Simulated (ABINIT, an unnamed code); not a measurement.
# A GW chain in ABINIT: K2Te (Fm-3m), part 2 of 3

How does a plane-wave GW calculation on K2Te (Fm-3m) run from the first input to the gap?

ABINIT 10.8.3; LDA and many-body steps on it, plane waves. Known limits of the many-body steps: not at the basis limit; exchange with frozen shells missing; no spin-orbit coupling; coarse k mesh.

So far. Step 2 (Ground state): The gap is indirect, with the least direct gap 0.06 eV higher.

The database entry behind the starting cell differs from later determinations by our own check (0.1 to 0.3 % short, probably kX units), so it need not match the best structure at ambient conditions.

**3. Bands along the symmetry lines**

Level of this step: DFT, LDA, plane waves, norm-conserving pseudopotentials (ABINIT).

The cheap functional maps the bands first; the places of the edges decide which points the dearer methods must see.

run.abi reads:

```
acell 3*1.0 Angstrom
rprim 
  0.000000000000 4.076000000000 4.076000000000
  4.076000000000 0.000000000000 4.076000000000
  4.076000000000 4.076000000000 0.000000000000
ntypat 2
znucl 19 52
natom 3
typat 1 1 2
xred 
  0.250000000000 0.250000000000 0.250000000000
  0.750000000000 0.750000000000 0.750000000000
  0.000000000000 0.000000000000 0.000000000000
pp_dirpath "pseudos"
pseudos "K.upf, Te.upf"
ecut 34
iscf -2
irdden 1
kptopt 0
nkpt 50
kpt 
  0.00000000 0.00000000 0.00000000
  0.06250000 0.00000000 0.06250000
  0.12500000 0.00000000 0.12500000
  0.18750000 0.00000000 0.18750000
  0.25000000 0.00000000 0.25000000
  0.31250000 0.00000000 0.31250000
  0.37500000 0.00000000 0.37500000
  0.43750000 0.00000000 0.43750000
  0.50000000 0.00000000 0.50000000
  0.51562500 0.03125000 0.51562500
  0.53125000 0.06250000 0.53125000
  0.54687500 0.09375000 0.54687500
  0.56250000 0.12500000 0.56250000
  0.57812500 0.15625000 0.57812500
  0.59375000 0.18750000 0.59375000
  0.60937500 0.21875000 0.60937500
  0.62500000 0.25000000 0.62500000
  0.37500000 0.37500000 0.75000000
  0.32812500 0.32812500 0.65625000
  0.28125000 0.28125000 0.56250000
  0.23437500 0.23437500 0.46875000
  0.18750000 0.18750000 0.37500000
  0.14062500 0.14062500 0.28125000
  0.09375000 0.09375000 0.18750000
  0.04687500 0.04687500 0.09375000
  0.00000000 0.00000000 0.00000000
  0.06250000 0.06250000 0.06250000
  0.12500000 0.12500000 0.12500000
  0.18750000 0.18750000 0.18750000
  0.25000000 0.25000000 0.25000000
  0.31250000 0.31250000 0.31250000
  0.37500000 0.37500000 0.37500000
  0.43750000 0.43750000 0.43750000
  0.50000000 0.50000000 0.50000000
  0.50000000 0.46875000 0.53125000
  0.50000000 0.43750000 0.56250000
  0.50000000 0.40625000 0.59375000
  0.50000000 0.37500000 0.62500000
  0.50000000 0.34375000 0.65625000
  0.50000000 0.31250000 0.68750000
  0.50000000 0.28125000 0.71875000
  0.50000000 0.25000000 0.75000000
  0.50000000 0.21875000 0.71875000
  0.50000000 0.18750000 0.68750000
  0.50000000 0.15625000 0.65625000
  0.50000000 0.12500000 0.62500000
  0.50000000 0.09375000 0.59375000
  0.50000000 0.06250000 0.56250000
  0.50000000 0.03125000 0.53125000
  0.50000000 0.00000000 0.50000000
istwfk *1
nband 24
nbdbuf 2
tolwfr 1e-08
nstep 40
prtwf 0
prtvol 0
indata_prefix "in"
outdata_prefix "out"
tmpdata_prefix "tmp"
```

Run with:

```console
$ OMP_NUM_THREADS=1 mpirun -n 4 abinit run.abi > log
```

Numbers of over 12 decimals in the logs are rounded to 6 here.

The program printed:

```text
.Version 10.8.3 of ABINIT. v10.8.2 released Aug 2026.

 Symmetries : space group Fm -3 m (#225); Bravais cF (face-center cubic)
[... echo of the input left out ...]
== DATASET  1 ==================================================================
-   mpi_nproc: 4, omp_nthreads: 1 (-1 if OMP is not activated)

--- !DatasetInfo
iteration_state: {dtset: 1, }
dimensions: {natom: 3, nkpt: 50, mband: 24, nsppol: 1, nspinor: 1, nspden: 1, mpw: 8694, }
cutoff_energies: {ecut:  34.0, pawecutdg:  -1.0, }
electrons: {nelect:   3.40000000E+01, charge:   0.00000000E+00, occopt:   1.00000000E+00, tsmear:   1.00000000E-02, }

 Real(R)+Recip(G) space primitive vectors, cartesian coordinates (Bohr,Bohr^-1):
 R(1)=  0.0000000  7.7025237  7.7025237  G(1)= -0.0649138  0.0649138  0.0649138
 R(2)=  7.7025237  0.0000000  7.7025237  G(2)=  0.0649138 -0.0649138  0.0649138
 R(3)=  7.7025237  7.7025237  0.0000000  G(3)=  0.0649138  0.0649138 -0.0649138
 Unit cell volume ucvol=  9.1396407E+02 bohr^3
 Angles (23,13,12)=  6.00000000E+01  6.00000000E+01  6.00000000E+01 degrees

 getcut: wavevector=  0.0000  0.0000  0.0000  ngfft=  60  60  60
         ecut(hartree)=     34.000   => boxcut(ratio)=   2.09845

--- Pseudopotential description ------------------------------------------------
- K Generated using ONCVPSP code by D. R. Hamann
- 19.00000   9.00000  180309                  znucl, zion, pspdat
12 -1012 2 -1 2170                            pspcod,pspxc,lmax,lloc,mmax
     nproj     2     2     2
  pspatm : epsatm=    8.21740868
         --- l  ekb(1:nproj) -->
             0   10.940065    0.829722
             1    4.437415    0.568178
             2   -3.386874   -1.066382
 pspatm: atomic psp has been read  and splines computed

- Te Generated using ONCVPSP code by D. R. Hamann
- 52.00000  16.00000  180309                  znucl, zion, pspdat
12 -1012 2 -1 1278                            pspcod,pspxc,lmax,lloc,mmax
     nproj     2     2     2
  pspatm : epsatm=   36.15519577
         --- l  ekb(1:nproj) -->
[...]
pspatm: atomic psp has been read  and splines computed

--------------------------------------------------------------------------------

================================================================================
 prteigrs : about to open file out_EIG
 Non-SCF case, kpt    1 (  0.00000  0.00000  0.00000), residuals and eigenvalues=
  2.16E-09  4.57E-09  5.20E-09  2.32E-09  9.45E-09  7.92E-09  5.97E-09  2.50E-09
  7.69E-09  9.23E-09  5.14E-09  4.79E-09  7.17E-09  7.35E-09  4.20E-09  6.70E-09
  6.86E-09  4.23E-09  5.15E-09  6.65E-09  6.41E-09  7.84E-09  8.04E-09  6.70E-09
 -1.2253E+00 -1.2253E+00 -1.2253E+00 -1.2252E+00 -1.2252E+00 -1.0425E+00
 -1.0414E+00 -4.4508E-01 -4.4508E-01 -4.4508E-01 -4.4091E-01 -4.4091E-01
 -4.4091E-01 -2.8659E-01  2.8780E-02  2.8780E-02  2.8780E-02  1.0301E-01
[...]
Non-SCF case, kpt    2 (  0.06250  0.00000  0.06250), residuals and eigenvalues=
[...]
Non-SCF case, kpt    3 (  0.12500  0.00000  0.12500), residuals and eigenvalues=
[...]
Non-SCF case, kpt   49 (  0.50000  0.03125  0.53125), residuals and eigenvalues=
[...]
Non-SCF case, kpt   50 (  0.50000  0.00000  0.50000), residuals and eigenvalues=
[...]
-4.3975E-01 -2.8028E-01  7.4977E-04  3.0105E-02  3.0105E-02  1.4063E-01
  1.8288E-01  2.4614E-01  2.5947E-01  2.6898E-01  2.6898E-01  2.8374E-01

--- !ResultsGS
iteration_state: {dtset: 1, }
comment   : Summary of ground state results
lattice_vectors:
- [  0.0000000,   7.7025237,   7.7025237, ]
- [  7.7025237,   0.0000000,   7.7025237, ]
- [  7.7025237,   7.7025237,   0.0000000, ]
lattice_lengths: [  10.89301,   10.89301,   10.89301, ]
lattice_angles: [ 60.000,  60.000,  60.000, ] # degrees, (23, 13, 12)
lattice_volume:   9.1396407E+02
convergence: {deltae:  0.000E+00, res2:  0.000E+00, residm:  9.996E-09, diffor:  0.000E+00, }
etotal    :  -1.64586413E+02
entropy   :   0.00000000E+00
fermie    :   3.09323110E-02
cartesian_stress_tensor: null
pressure_GPa: null
xred      :
- [  2.5000E-01,   2.5000E-01,   2.5000E-01,  K]
- [  7.5000E-01,   7.5000E-01,   7.5000E-01,  K]
- [  0.0000E+00,   0.0000E+00,   0.0000E+00, Te]
cartesian_forces: null
force_length_stats: {min: null, max: null, mean: null, }

 Integrated electronic density in atomic spheres:
 ------------------------------------------------
 Atom  Sphere_radius  Integrated_density
[...]
================================================================================

 ----iterations are completed or convergence reached----

 Mean square residual over all n,k,spin=   60.902E-10; max=  99.962E-10
 reduced coordinates (array xred) for    3 atoms
[...]
0.750000000000      0.750000000000      0.750000000000
       0.000000000000      0.000000000000      0.000000000000

 cartesian coordinates (angstrom) at end:
    1      2.038000     2.038000     2.038000
    2      6.114000     6.114000     6.114000
    3      0.000000     0.000000     0.000000
 length scales=  1.889726125908  1.889726125908  1.889726125908 bohr
              =  1.000000000000  1.000000000000  1.000000000000 angstroms
 prteigrs : about to open file out_EIG
 Eigenvalues (hartree) for nkpt=  50  k points:
 kpt#   1, nband= 24, wtk=  1.00000, kpt=  0.0000  0.0000  0.0000 (reduced coord)
[...]
kpt#   2, nband= 24, wtk=  1.00000, kpt=  0.0625  0.0000  0.0625 (reduced coord)
[...]
kpt#   3, nband= 24, wtk=  1.00000, kpt=  0.1250  0.0000  0.1250 (reduced coord)
[...]
kpt#  49, nband= 24, wtk=  1.00000, kpt=  0.5000  0.0313  0.5313 (reduced coord)
[...]
kpt#  50, nband= 24, wtk=  1.00000, kpt=  0.5000  0.0000  0.5000 (reduced coord)
[...]
-0.44611   -0.44611   -0.44026   -0.44026   -0.43975   -0.28028    0.00075    0.03011
   0.03011    0.14063    0.18288    0.24614    0.25947    0.26898    0.26898    0.28374

== END DATASET(S) ==============================================================
================================================================================

 -outvars: echo values of variables after computation  --------
            nband          24
             nkpt          50
          spgroup         225
 [... the other variables as echoed above ...]

 Calculation completed.
```

Numbers from this step:

```
gap                        : 1.961 eV
k of the valence top       : 0.2812, 0.2812, 0.5625
k of the conduction bottom : 0, 0, 0
least direct gap           : 2.020 eV
```

The gap is 1.961 eV, as in the run before at this level.

The electronic bands at the labelled points (eV, zero at the top of the highest filled band):

```csv
point,band 14,band 15,band 16,band 17,band 18,band 19,band 20,band 21
Γ,-8.64,-0.06,-0.06,-0.06,1.96,4.85,4.85,6.39
halfway,-8.55,-0.57,-0.04,-0.04,3.21,4.35,5.02,5.25
X,-8.47,-0.82,-0.02,-0.02,2.98,4.13,5.86,6.22
halfway,-8.47,-0.77,-0.10,-0.02,3.06,4.24,5.86,5.96
U,-8.47,-0.63,-0.29,-0.01,3.28,4.44,5.59,5.69
jump to K,-8.47,-0.63,-0.29,-0.01,3.28,4.44,5.59,5.69
halfway,-8.55,-0.54,-0.12,-0.01,3.36,4.61,4.77,5.44
Γ,-8.64,-0.06,-0.06,-0.06,1.96,4.85,4.85,6.39
halfway,-8.57,-0.50,-0.03,-0.03,2.98,4.83,4.83,5.53
L,-8.51,-0.75,0.00,0.00,3.78,4.49,4.87,4.87
halfway,-8.49,-0.62,-0.25,-0.01,3.69,4.37,5.12,5.19
W,-8.47,-0.46,-0.46,-0.05,3.29,4.90,4.90,5.48
halfway,-8.47,-0.72,-0.16,-0.04,3.12,4.35,5.59,5.91
X,-8.47,-0.82,-0.02,-0.02,2.98,4.13,5.86,6.22
```

The electronic bands as a text plot (rows in eV, shown from -8.0 to 5.9 only):

```
    5.6 |    +  +++++++++++++++++++         +          ++++++++++
    5.0 |+++++++  +         +++++++++++++++++++++++++++++++++
    4.4 |  ++++++++++++++++++++++               ++++ +++    +++++
    3.8 |                   ++++                +++++++
    3.3 |     ++++++++++++++    +           ++++       ++++++++++
    2.7 |  +++                   ++++      +
    2.1 |++                          ++++++
    1.5 |
    1.0 |
    0.4 |
   -0.2 |********************************************************
   -0.8 |     ************* *****           *************  ******
   -1.4 |
   -1.9 |
   -2.5 |
   -3.1 |
   -3.7 |
   -4.2 |
   -4.8 |
   -5.4 |
   -6.0 |
   -6.6 |
   -7.1 |
   -7.7 |
         Γ           X  U|K            Γ         L        W     X
```

**4. Empty states on the mesh, 2×2×2 mesh, 91 bands**

The sums over transitions need many empty states on a uniform mesh; this step solves for them.

run.abi reads:

```
acell 3*1.0 Angstrom
rprim 
  0.000000000000 4.076000000000 4.076000000000
  4.076000000000 0.000000000000 4.076000000000
  4.076000000000 4.076000000000 0.000000000000
ntypat 2
znucl 19 52
natom 3
typat 1 1 2
xred 
  0.250000000000 0.250000000000 0.250000000000
  0.750000000000 0.750000000000 0.750000000000
  0.000000000000 0.000000000000 0.000000000000
pp_dirpath "pseudos"
pseudos "K.upf, Te.upf"
ecut 34
ngkpt 2 2 2
nshiftk 1
shiftk 0 0 0
kptopt 1
chksymbreak 0
iscf -2
irdden 1
istwfk *1
nband 91
nbdbuf 8
tolwfr 1e-09
nstep 60
prtvol 0
indata_prefix "in"
outdata_prefix "out"
tmpdata_prefix "tmp"
```

The program printed:

```text
.Version 10.8.3 of ABINIT. v10.8.2 released Aug 2026.

 Symmetries : space group Fm -3 m (#225); Bravais cF (face-center cubic)
[... echo of the input left out ...]
== DATASET  1 ==================================================================
-   mpi_nproc: 4, omp_nthreads: 1 (-1 if OMP is not activated)
-    --> not optimal distribution: autoparal keyword recommended in input file <--

--- !DatasetInfo
iteration_state: {dtset: 1, }
dimensions: {natom: 3, nkpt: 3, mband: 91, nsppol: 1, nspinor: 1, nspden: 1, mpw: 8694, }
cutoff_energies: {ecut:  34.0, pawecutdg:  -1.0, }
electrons: {nelect:   3.40000000E+01, charge:   0.00000000E+00, occopt:   1.00000000E+00, tsmear:   1.00000000E-02, }

 Real(R)+Recip(G) space primitive vectors, cartesian coordinates (Bohr,Bohr^-1):
 R(1)=  0.0000000  7.7025237  7.7025237  G(1)= -0.0649138  0.0649138  0.0649138
 R(2)=  7.7025237  0.0000000  7.7025237  G(2)=  0.0649138 -0.0649138  0.0649138
 R(3)=  7.7025237  7.7025237  0.0000000  G(3)=  0.0649138  0.0649138 -0.0649138
 Unit cell volume ucvol=  9.1396407E+02 bohr^3
 Angles (23,13,12)=  6.00000000E+01  6.00000000E+01  6.00000000E+01 degrees

 getcut: wavevector=  0.0000  0.0000  0.0000  ngfft=  60  60  60
         ecut(hartree)=     34.000   => boxcut(ratio)=   2.09845

--- Pseudopotential description ------------------------------------------------
- K Generated using ONCVPSP code by D. R. Hamann
- 19.00000   9.00000  180309                  znucl, zion, pspdat
12 -1012 2 -1 2170                            pspcod,pspxc,lmax,lloc,mmax
     nproj     2     2     2
  pspatm : epsatm=    8.21740868
         --- l  ekb(1:nproj) -->
             0   10.940065    0.829722
             1    4.437415    0.568178
             2   -3.386874   -1.066382
 pspatm: atomic psp has been read  and splines computed

- Te Generated using ONCVPSP code by D. R. Hamann
- 52.00000  16.00000  180309                  znucl, zion, pspdat
12 -1012 2 -1 1278                            pspcod,pspxc,lmax,lloc,mmax
     nproj     2     2     2
  pspatm : epsatm=   36.15519577
         --- l  ekb(1:nproj) -->
[...]
pspatm: atomic psp has been read  and splines computed

--------------------------------------------------------------------------------

================================================================================
 prteigrs : about to open file out_EIG
 Non-SCF case, kpt    1 (  0.00000  0.00000  0.00000), residuals and eigenvalues=
  1.51E-10  1.21E-10  1.91E-10  1.26E-10  1.36E-10  2.06E-10  6.64E-10  2.18E-10
  2.99E-10  6.60E-10  8.17E-11  2.71E-10  5.71E-10  8.55E-10  7.16E-11  2.41E-10
  4.65E-10  1.81E-10  1.40E-10  3.53E-10  3.04E-10  4.98E-10  9.79E-10  2.35E-10
[...]
-1.2253E+00 -1.2253E+00 -1.2253E+00 -1.2252E+00 -1.2252E+00 -1.0425E+00
 -1.0414E+00 -4.4508E-01 -4.4508E-01 -4.4508E-01 -4.4091E-01 -4.4091E-01
 -4.4091E-01 -2.8659E-01  2.8780E-02  2.8780E-02  2.8780E-02  1.0301E-01
[...]
1.1264E+00  1.1264E+00  1.1558E+00  1.2063E+00  1.2531E+00  1.2531E+00
  1.2531E+00  1.2939E+00  1.2939E+00  1.2939E+00  1.3112E+00  1.3112E+00
  1.4003E+00
 prteigrs : prtvol=0 or 1, do not print more k-points.

--- !ResultsGS
iteration_state: {dtset: 1, }
comment   : Summary of ground state results
lattice_vectors:
- [  0.0000000,   7.7025237,   7.7025237, ]
- [  7.7025237,   0.0000000,   7.7025237, ]
- [  7.7025237,   7.7025237,   0.0000000, ]
lattice_lengths: [  10.89301,   10.89301,   10.89301, ]
lattice_angles: [ 60.000,  60.000,  60.000, ] # degrees, (23, 13, 12)
lattice_volume:   9.1396407E+02
convergence: {deltae:  0.000E+00, res2:  0.000E+00, residm:  9.986E-10, diffor:  0.000E+00, }
etotal    :  -1.64586413E+02
entropy   :   0.00000000E+00
fermie    :   3.09323110E-02
cartesian_stress_tensor: null
pressure_GPa: null
xred      :
- [  2.5000E-01,   2.5000E-01,   2.5000E-01,  K]
- [  7.5000E-01,   7.5000E-01,   7.5000E-01,  K]
- [  0.0000E+00,   0.0000E+00,   0.0000E+00, Te]
cartesian_forces: null
force_length_stats: {min: null, max: null, mean: null, }

 Integrated electronic density in atomic spheres:
 ------------------------------------------------
 Atom  Sphere_radius  Integrated_density
[...]
================================================================================

 ----iterations are completed or convergence reached----

 Mean square residual over all n,k,spin=   45.933E-11; max=  99.855E-11
 reduced coordinates (array xred) for    3 atoms
[...]
0.000000000000      0.000000000000      0.000000000000

 cartesian coordinates (angstrom) at end:
    1      2.038000     2.038000     2.038000
    2      6.114000     6.114000     6.114000
    3      0.000000     0.000000     0.000000
 length scales=  1.889726125908  1.889726125908  1.889726125908 bohr
              =  1.000000000000  1.000000000000  1.000000000000 angstroms
 prteigrs : about to open file out_EIG
 Eigenvalues (hartree) for nkpt=   3  k points:
 kpt#   1, nband= 91, wtk=  0.12500, kpt=  0.0000  0.0000  0.0000 (reduced coord)
[...]
1.04468    1.04468    1.04468    1.11165    1.11165    1.11165    1.12639    1.12639
   1.15578    1.20626    1.25310    1.25310    1.25310    1.29392    1.29392    1.29392
   1.31120    1.31120    1.40029
 prteigrs : prtvol=0 or 1, do not print more k-points.

== END DATASET(S) ==============================================================
================================================================================

 -outvars: echo values of variables after computation  --------
            nband          91
             nkpt           3
          spgroup         225
 [... the other variables as echoed above ...]

 Calculation completed.
```

This step gave:

```yaml
gap: 1.961 eV
k_of_the_valence_top: 0.5, 0, 0
k_of_the_conduction_bottom: 0, 0, 0
least_direct_gap: 2.020 eV
k_points_computed: 3
lowest_point_of_the_top_converged_band_above_the_valence_top: 31.90 eV
```

On this mesh the gap is 1.961 eV.

**5. Screening, 2×2×2 mesh, 83 bands, screening to 98 eV**

The RPA dielectric matrix is built and inverted for each q.

This step: RPA screening on LDA, plane waves, norm-conserving pseudopotentials.

Edit run.abi of step 4 so:

```diff
@@ -21,10 +21,11 @@
 chksymbreak 0
-iscf -2
-irdden 1
 istwfk *1
-nband 91
-nbdbuf 8
-tolwfr 1e-09
-nstep 60
-prtvol 0
+occopt 1
+irdwfk 1
+optdriver 3
+nband 83
+ecuteps 3.6
+inclvkb 2
+awtr 1
+symchi 1
 indata_prefix "in"
```

The program printed:

```text
.Version 10.8.3 of ABINIT. v10.8.2 released Aug 2026.

 Symmetries : space group Fm -3 m (#225); Bravais cF (face-center cubic)
[... echo of the input left out ...]
== DATASET  1 ==================================================================
-   mpi_nproc: 4, omp_nthreads: 1 (-1 if OMP is not activated)

--- !DatasetInfo
iteration_state: {dtset: 1, }
dimensions: {natom: 3, nkpt: 3, mband: 83, nsppol: 1, nspinor: 1, nspden: 1, mpw: 8694, }
cutoff_energies: {ecut:  34.0, pawecutdg:  -1.0, }
electrons: {nelect:   3.40000000E+01, charge:   0.00000000E+00, occopt:   1.00000000E+00, tsmear:   1.00000000E-02, }

 SCREENING: Calculation of the susceptibility and dielectric matrices

 Based on a program developped by R.W. Godby, V. Olevano, G. Onida, and L. Reining.
 Incorporated in ABINIT by V. Olevano, G.-M. Rignanese, and M. Torrent.
.Using double precision arithmetic ; gwpc =  8

[... cell and pseudopotentials left out ...]
--------------------------------------------------------------------------------

 ==== K-mesh for the wavefunctions ====
 Number of points in the irreducible wedge :     3
[... list of points left out ...]
 Together with 48 symmetry operations and time-reversal symmetry
 yields     8 points in the full Brillouin Zone.

 ==== Q-mesh for the screening function ====
 Number of points in the irreducible wedge :     3
[... list of points left out ...]
 Together with 48 symmetry operations and time-reversal symmetry
 yields     8 points in the full Brillouin Zone.

 setmesh: FFT mesh size selected  =    40x   40x   40
          total number of points  =        64000

 vcoul_init : cutoff-mode = AUXILIARY_FUNCTION
 q-points for optical limit:   1
     1)      0.000010    0.000020    0.000030

- screening: taking advantage of time-reversal symmetry
- Maximum band index for partially occupied states nbvw = 17
- Remaining bands to be divided among processors   nbcw = 66
- Number of bands treated by each node ~16

 Number of electrons calculated from density =   34.0000; Expected =   34.0000
 average of density, n =  0.037201
 r_s =    1.8583
 omega_plasma =   18.6050 [eV]

 calculating chi0 at frequencies [eV] :
  1    0.000000E+00    0.000000E+00
  2    0.000000E+00    1.860504E+01

--------------------------------------------------------------------------------
  q-point number  1        q = ( 0.000000, 0.000000, 0.000000) [r.l.u.]
--------------------------------------------------------------------------------
[... chi0 elements left out ...]
 For q-point:  0.000010 0.000020 0.000030
  dielectric constant =   5.1627
  dielectric constant without local fields =   6.3793

  Average fulfillment of the sum rule on Im[epsilon] for q-point    1 :     48.86  [%]
[... wings left out ...]
  q-point number  2        q = ( 0.500000, 0.000000, 0.000000) [r.l.u.]
--------------------------------------------------------------------------------
[... chi0 elements left out ...]
  Average fulfillment of the sum rule on Im[epsilon] for q-point    2 :     55.28  [%]

 [... 1 further q-points ...]
```

Numbers from this step:

```
ε∞ with local fields, on this mesh, along the program's q direction : 5.163
the same without local fields                                       : 6.379
plasma frequency                                                    : 18.61 eV
plane waves in the screening matrix                                 : 307
```

Local fields lower ε∞ by 19 %. On a Γ-centred mesh this coarse the value itself is usually too large, while a short band sum pulls it down.

(Part 2 of 3 ends here.)

[Paths, hosts, dates, memory and timing lines, banners, echoed tables and standing remarks are left out of the program output.]

[Logs are printed without paths, hosts, clocks, repeated set-up lines and the standing remarks that a program may print on its own settings, such as how far it seeks lower states.]

[Runs of the session that timed out or met a known fault of the program may be left out.]

[Hosts, paths, dates, database ids (printed as entryN), source tags and the programs' standing remarks are cut or masked in the printed files.]

[G0W0 gaps are taken among the corrected bands and points alone; a level outside them can change the order at an edge.]

[Where the unnamed code stands beside ABINIT at settings called matched, ABINIT's density can come from a denser mesh and the files from another edition; pairs whose starting gaps differed by over 0.03 eV were left out, so agreement reads better than it is.]
